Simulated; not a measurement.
# SiC (F-43m): H_i (antibonding, by C), q = 0, part 2 of 2

Wanted: the geometry of H_i (antibonding, by C) at charge 0 in SiC (F-43m), and the states that it brings. We take a cell of 54 host atoms with 1 H put in.

Plane-wave PAW DFT, r2SCAN; relaxation and single points of a defect supercell.

So far: Starting point; Geometry, r2SCAN.

**3. Levels and charges at this geometry**

Level of this step: plane-wave PAW DFT, r2SCAN; single point of a neutral defect supercell on the structure relaxed with r2SCAN; PAW set soft_1.

This run also reports how far each state near the gap is spread, and the spin density at the nuclei.

Input file q0_M1.point/input.yaml:

```yaml
crystal:
  checkpoint: "../q0_M1.relax.run"
  host: checkpoint
basis:
  ecutwfc: 500
  xc_grid: 2
hamiltonian:
  xc: r2scan
  pseudopotentials: { kind: paw, paw: { folder: soft_1 } }
kpoints:
  mp_grid: { grid: [2, 2, 2], shift: [0.5, 0.5, 0.5] }
magnetization:
  spin_polarized: true
  initial_magnetization: 1
  spin_locking: { lock_magnetization: hard }
scf:
  occupations: { method: fixed }
  max_iter: 60
output:
  forces: true
  eigenvalues: true
  charged_corrections:
    epsilon: 7.06
    static_epsilon: 10.43
    defect_position: [0.465221, 0.465221, 0.271005]
  eigenstates: { localisation: true }
  populations: true
  efg: {}
checkpoint:
  read: "../q0_M1.relax.run"
  write: "../q0_M1.point.run"
  compress: false
  write_wavefunctions: false
  write_every: 100000
```

The run is started by

```console
dft run input.yaml --threads 4 --pin off --max-ram 7536MiB --backend cpu --events-out ev --progress --plain --runs-dir out
```

Numbers of over 12 decimals in the logs are rounded to 6 here.

The log of the run:

```text
[...]
crystal.checkpoint: the structure is that of <dir>, a `relax` run, at its step 15: its result, under r2scan at a charge of 0 e; 55 atoms read, 0 with a starting moment; crystal.structure_sha256 for this input is
[...]
Crystal: 55 atoms, lattice volume = 509.401 Å³
Basis set: ecut = 500 eV, 12939 PW (Γ), exchange–correlation on 144×144×144 points (8 copies of the dense FFT grid, shifted against one another)
Bands: 164, of which v1, the nominal top of the filled ones, is band 109 counted from 1 (108 counted from 0)
Symmetry: 1 space group operations
[...]
k-points: 4 of 8 (time reversal used)
[...]
Stability of the state it starts from, as read at its close in the collinear treatment: not read, because the mixer in use, unlike msr1, does not test its closes by its own steps (another_mixer); its run was given moments
Starting moments: Σ|m| = 1 μB on 55 of 55 sites; this step starts from the density that it was given
[...]
SCF iter   1: F=—  HF=-24074.999958 eV  |F-HF|=—  |Δ(HF+E_count)|=         —  Δρ=8.09e-7 (↑8.07e-7 ↓8.09e-7)  dr2=7.48e-9  dr2_τ=8.24e-11  dr2_m=1.38e-12  M=1.000 μB ∫|m|=1.030 μB  β_m=1.20  ethr=1.10e-11  ⟨swp⟩=3.5  Hψ=3063  notcnv=0
[...]
SCF iter   2: F=-24074.999958 eV  HF=-24074.999958 eV  |F-HF|=3.50e-9  |Δ(HF+E_count)|=   2.69e-9  Δρ=6.14e-7 (↑6.14e-7 ↓6.12e-7)  dr2=4.35e-9  dr2_τ=4.60e-11  dr2_m=9.02e-14  M=1.000 μB ∫|m|=1.030 μB  ethr=3.45e-12  ⟨swp⟩=2.0  Hψ=2178  notcnv=0
SCF 1 converged in 2 iterations: F = -24074.999958 eV  dr2 = 4.35e-9
[...]
this state was not tested for a lower state beside it, because the mixer in use, unlike msr1, does not test its closes by its own steps (another_mixer; see scf.mixing.algorithm and scf.lower_state_search)
SCF converged after 2 iterations
Magnetization: 1.0000 μB (109.0000 up, 108.0000 down)
Absolute magnetization: 1.0339 μB (∫|ρ↑−ρ↓|, with the PAW one-centre terms)
[...]
Per-site moments (μB) at R_I (Å): [(0.00349728, 0.753994), (1.6002891372275853e-5, 0.753602), (0.00466147, 0.752707), [... 52 left out ...]
Free energy (F): -24074.999958 eV
[...]
Internal energy: -24074.999958 eV  (E = F + TS)
E sigma→0 (E₀):  -24074.999958 eV
Fermi energy:    12.974370 (↑ 13.223536, ↓ 10.481089) eV
[...]
--- Forces (eV/Å), atoms counted from 1 ---
  atom   1  Si    -0.00023670     0.00481957    -0.00889324
  atom   2  C     -0.00004719     0.00421184    -0.00394665
  [... 23 atoms left out ...]
  atom  26  C     -0.00839499    -0.00358007    -0.00114637
  atom  27  Si     0.01268617     0.01611270     0.00529270
  atom  28  C      0.00600172    -0.01773297    -0.01298714
  [... 2 atoms left out ...]
  atom  31  Si    -0.00327564    -0.00261152     0.00592064
  atom  32  C      0.00887582    -0.00018062    -0.00171671
  atom  33  Si    -0.01106183     0.00784728     0.00258214
  [... 10 atoms left out ...]
  atom  44  C      0.00343819    -0.00154844    -0.00027909
  atom  45  Si     0.00911554     0.00624302     0.00816602
  [... 3 atoms left out ...]
  atom  49  Si    -0.00060589     0.00924644    -0.00974670
  [... 5 atoms left out ...]
  atom  55  H     -0.00241038     0.00817240     0.00325364
  max |Σ_I F_I| component: 5.68e-3 eV/Å
--- PAW observables at the nuclei: V_zz in 10²¹ V/m², potentials from the cell's mean, atoms counted from 1 ---
  [... 50 lines on atoms farther from the defect left out ...]
  atom  26  C  V_zz =    -0.088339   η = 0.1949   by run symmetry: allowed
            electrostatic potential = -420.500153 V   contact ρ = 865.537483 e/Å³   contact ρ_s (e/Å³): all electrons +0.201490, valence +0.189527
  atom  27  Si V_zz =    +2.374314   η = 0.1406   by run symmetry: allowed
[...]
atom  28  C  V_zz =    +2.053628   η = 0.3914   by run symmetry: allowed
[...]
atom  31  Si V_zz =    +0.454119   η = 0.7203   by run symmetry: allowed
[...]
atom  32  C  V_zz =    -0.222014   η = 0.5369   by run symmetry: allowed
[...]
atom  33  Si V_zz =    +5.426552   η = 0.3803   by run symmetry: allowed
[...]
atom  44  C  V_zz =    -0.216067   η = 0.4909   by run symmetry: allowed
[...]
atom  45  Si V_zz =    +5.316668   η = 0.3794   by run symmetry: allowed
[...]
atom  49  Si V_zz =    -0.649204   η = 0.8779   by run symmetry: allowed
[...]
atom  55  H  V_zz =    +1.867985   η = 0.3123   by run symmetry: allowed
[...]
--- Band table (eV; the first three rows and the last of 8) ---
[...]
[... further k-points left out ...]
--- Löwdin populations: 55 sites ---
  site symbol       q [e]    m [muB]
     0     Si      2.8935     0.0207
     1      C      5.0276     0.0032
  [... 23 atoms left out ...]
    25      C      5.0364     0.0138
    26     Si      2.8955     0.0303
    27      C      4.9730     0.0088
  [... 2 atoms left out ...]
    30     Si      2.9029     0.0218
    31      C      5.0318     0.0094
    32     Si      2.8662     0.0339
  [... 10 atoms left out ...]
    43      C      5.0319     0.0093
    44     Si      2.8667     0.0337
  [... 3 atoms left out ...]
    48     Si      2.9106     0.0240
  [... 5 atoms left out ...]
    54      H      0.7298     0.0197
  spilling = 0.011123 (of n_electrons = 217.000000)
```

Elapsed: 50 s, on 4 threads of Arm Neoverse V1, shared host; peak memory 2.6 GiB; 3.3 min of CPU time.

States next to the filling edge at the first k-point, on the run's own zero (eigenstates.tsv). The participation number counts the atoms that a state is spread over, of 55; bands count from 0.

```
spin  band  energy (eV)  occupation  participation  largest share on  share
down   102        9.719        1.00           38.6                C8   0.04
down   103        9.819        1.00           39.6                C2   0.04
down   104        9.899        1.00           40.6               C50   0.04
down   105        9.937        1.00           42.7                C2   0.03
down   106       10.437        1.00           37.5                C6   0.04
down   107       10.481        1.00           40.1               C14   0.04
down   108       13.376        0.00           44.7               H55   0.05
down   109       13.442        0.00           50.4              Si33   0.03
down   110       13.501        0.00           50.9               Si3   0.03
down   111       14.069        0.00           45.1               H55   0.05
down   112       14.274        0.00           51.0              Si33   0.03
  up   103        9.799        1.00           39.5                C2   0.04
  up   104        9.890        1.00           40.6               C50   0.04
  up   105        9.929        1.00           42.7                C2   0.04
  up   106       10.425        1.00           37.4                C6   0.04
  up   107       10.472        1.00           40.1               C14   0.04
  up   108       13.223        1.00           42.6               H55   0.06
  up   109       13.340        0.00           50.1              Si33   0.03
  up   110       13.403        0.00           50.9               Si3   0.03
  up   111       13.951        0.00           45.0               H55   0.05
  up   112       14.185        0.00           50.8              Si33   0.03
  up   113       14.219        0.00           50.9              Si33   0.03
```

Löwdin populations of the atoms near the centre, and their excess over far atoms of the same element, which can also hold differences between inequivalent host sites (the log counts sites from 0):

| atom | distance from the centre (Å) | electrons | excess |
| --- | --- | --- | --- |
| H55 | 0.37 | 0.730 | - |
| C28 | 1.01 | 4.973 | -0.057 |
| Si27 | 1.85 | 2.896 | 0.002 |
| Si33 | 1.90 | 2.866 | -0.027 |
| Si45 | 1.91 | 2.867 | -0.027 |
| C32 | 2.21 | 5.032 | 0.001 |
| C44 | 2.21 | 5.032 | 0.001 |
| C26 | 2.21 | 5.036 | 0.006 |

The atoms' spheres hold 0.17 of the 1 μB, none over 0.01 μB.

Isotropic hyperfine couplings from the contact spin densities (Fermi contact term with core polarisation, no dipolar part), the largest:

| atom | isotope | distance from the centre (Å) | contact spin density (e/Å³) | A (MHz) |
| --- | --- | --- | --- | --- |
| C26 | 13C | 2.21 | 0.201 | 33.6 |
| Si29 | 29Si | 2.90 | 0.253 | -33.3 |
| H55 | 1H | 0.37 | 0.0497 | 32.9 |
| C16 | 13C | 3.20 | 0.192 | 31.9 |
| C40 | 13C | 3.21 | 0.191 | 31.8 |
| C32 | 13C | 2.21 | 0.172 | 28.6 |
| C44 | 13C | 2.21 | 0.170 | 28.3 |
| C28 | 13C | 1.01 | 0.158 | 26.3 |
| C4 | 13C | 5.28 | 0.151 | 25.2 |
| C52 | 13C | 5.27 | 0.143 | 23.9 |

From the caveats of place-levels on the r2SCAN run of this state at a 2×2×2 shifted mesh, each cut to its opening words:

- charge 0 (1 μB): a band-filling correction moves a carrier to the host's band edge, which changes its energy by -0.284 eV
- charge 0 (1 μB): its alignment with the host at atomic sites is doubtful: the mean over the far sites moves by -0.0608 eV from their farther parts to their nearer, more than [...]
- charge 0 (1 μB): flagged: stability check not made

**4. What came out**

```yaml
charge: 0
total_moment: 1.00 μB, locked in the input
energy_gained_in_the_first_finished_relaxation_of_this_state_as_set_up: 2.83 eV, from the start as set up
largest_displacement_from_the_places_given_at_the_start: 0.37 Å
neighbours_of_h55: C 1.12, Si 1.77, Si 1.78, C 2.06, C 2.07, Si 2.22 Å
states_at_the_filling_edge: highest filled above lowest empty
```

What this shows: At charge 0 the cell relaxes by 2.83 eV from its start (a figure that depends in part on that start) in its first finished relaxation; after the last one (r2SCAN) atoms stand up to 0.37 Å from the places given at the start. place-levels (r2SCAN) holds charge 0 at 1 μB, and puts (+1/0) at 1.73 eV (with band filling) (no change of the lowest state) and (0/−1) at 0.93 eV (with band filling) (no change of the lowest state) above the valence top, with a gap of 1.64 eV. The energy fell by 2.826 eV from the randomly displaced start; against the sites as typed, H55 ends farthest off, by 0.37 Å, once the mean shift is taken out. Under r2SCAN at a 2×2×2 shifted mesh, the highest filled level lies above the lowest empty one, over k-points or spin channels, which fixed occupations don't describe. Under r2SCAN at a 2×2×2 shifted mesh, the place-levels run that reads this state adds a band-filling term of -0.28 eV, which it does where it finds carriers beyond a band edge of the host. Under r2SCAN the spin or a carrier reads as spread out; as far as it is, those hyperfine couplings shrink as the cell grows and aren't those of a centre alone. Limits: the images are only 9.0 Å apart; r2SCAN makes the gap too small and tends to spread out bound carriers.

[Logs are printed without paths, hosts, clocks, repeated set-up lines and the standing remarks that a program may print on its own settings, such as how far it seeks lower states.]

[Hosts, paths, dates, database ids (printed as entryN), source tags and the programs' standing remarks are cut or masked in the printed files.]

[A defect's name tells the site on which it was built; relaxed atoms can leave that site.]

[For some hosts the program warned that the k-mesh of the response run may be too coarse for force constants and the static dielectric constant; such warnings are not shown here.]
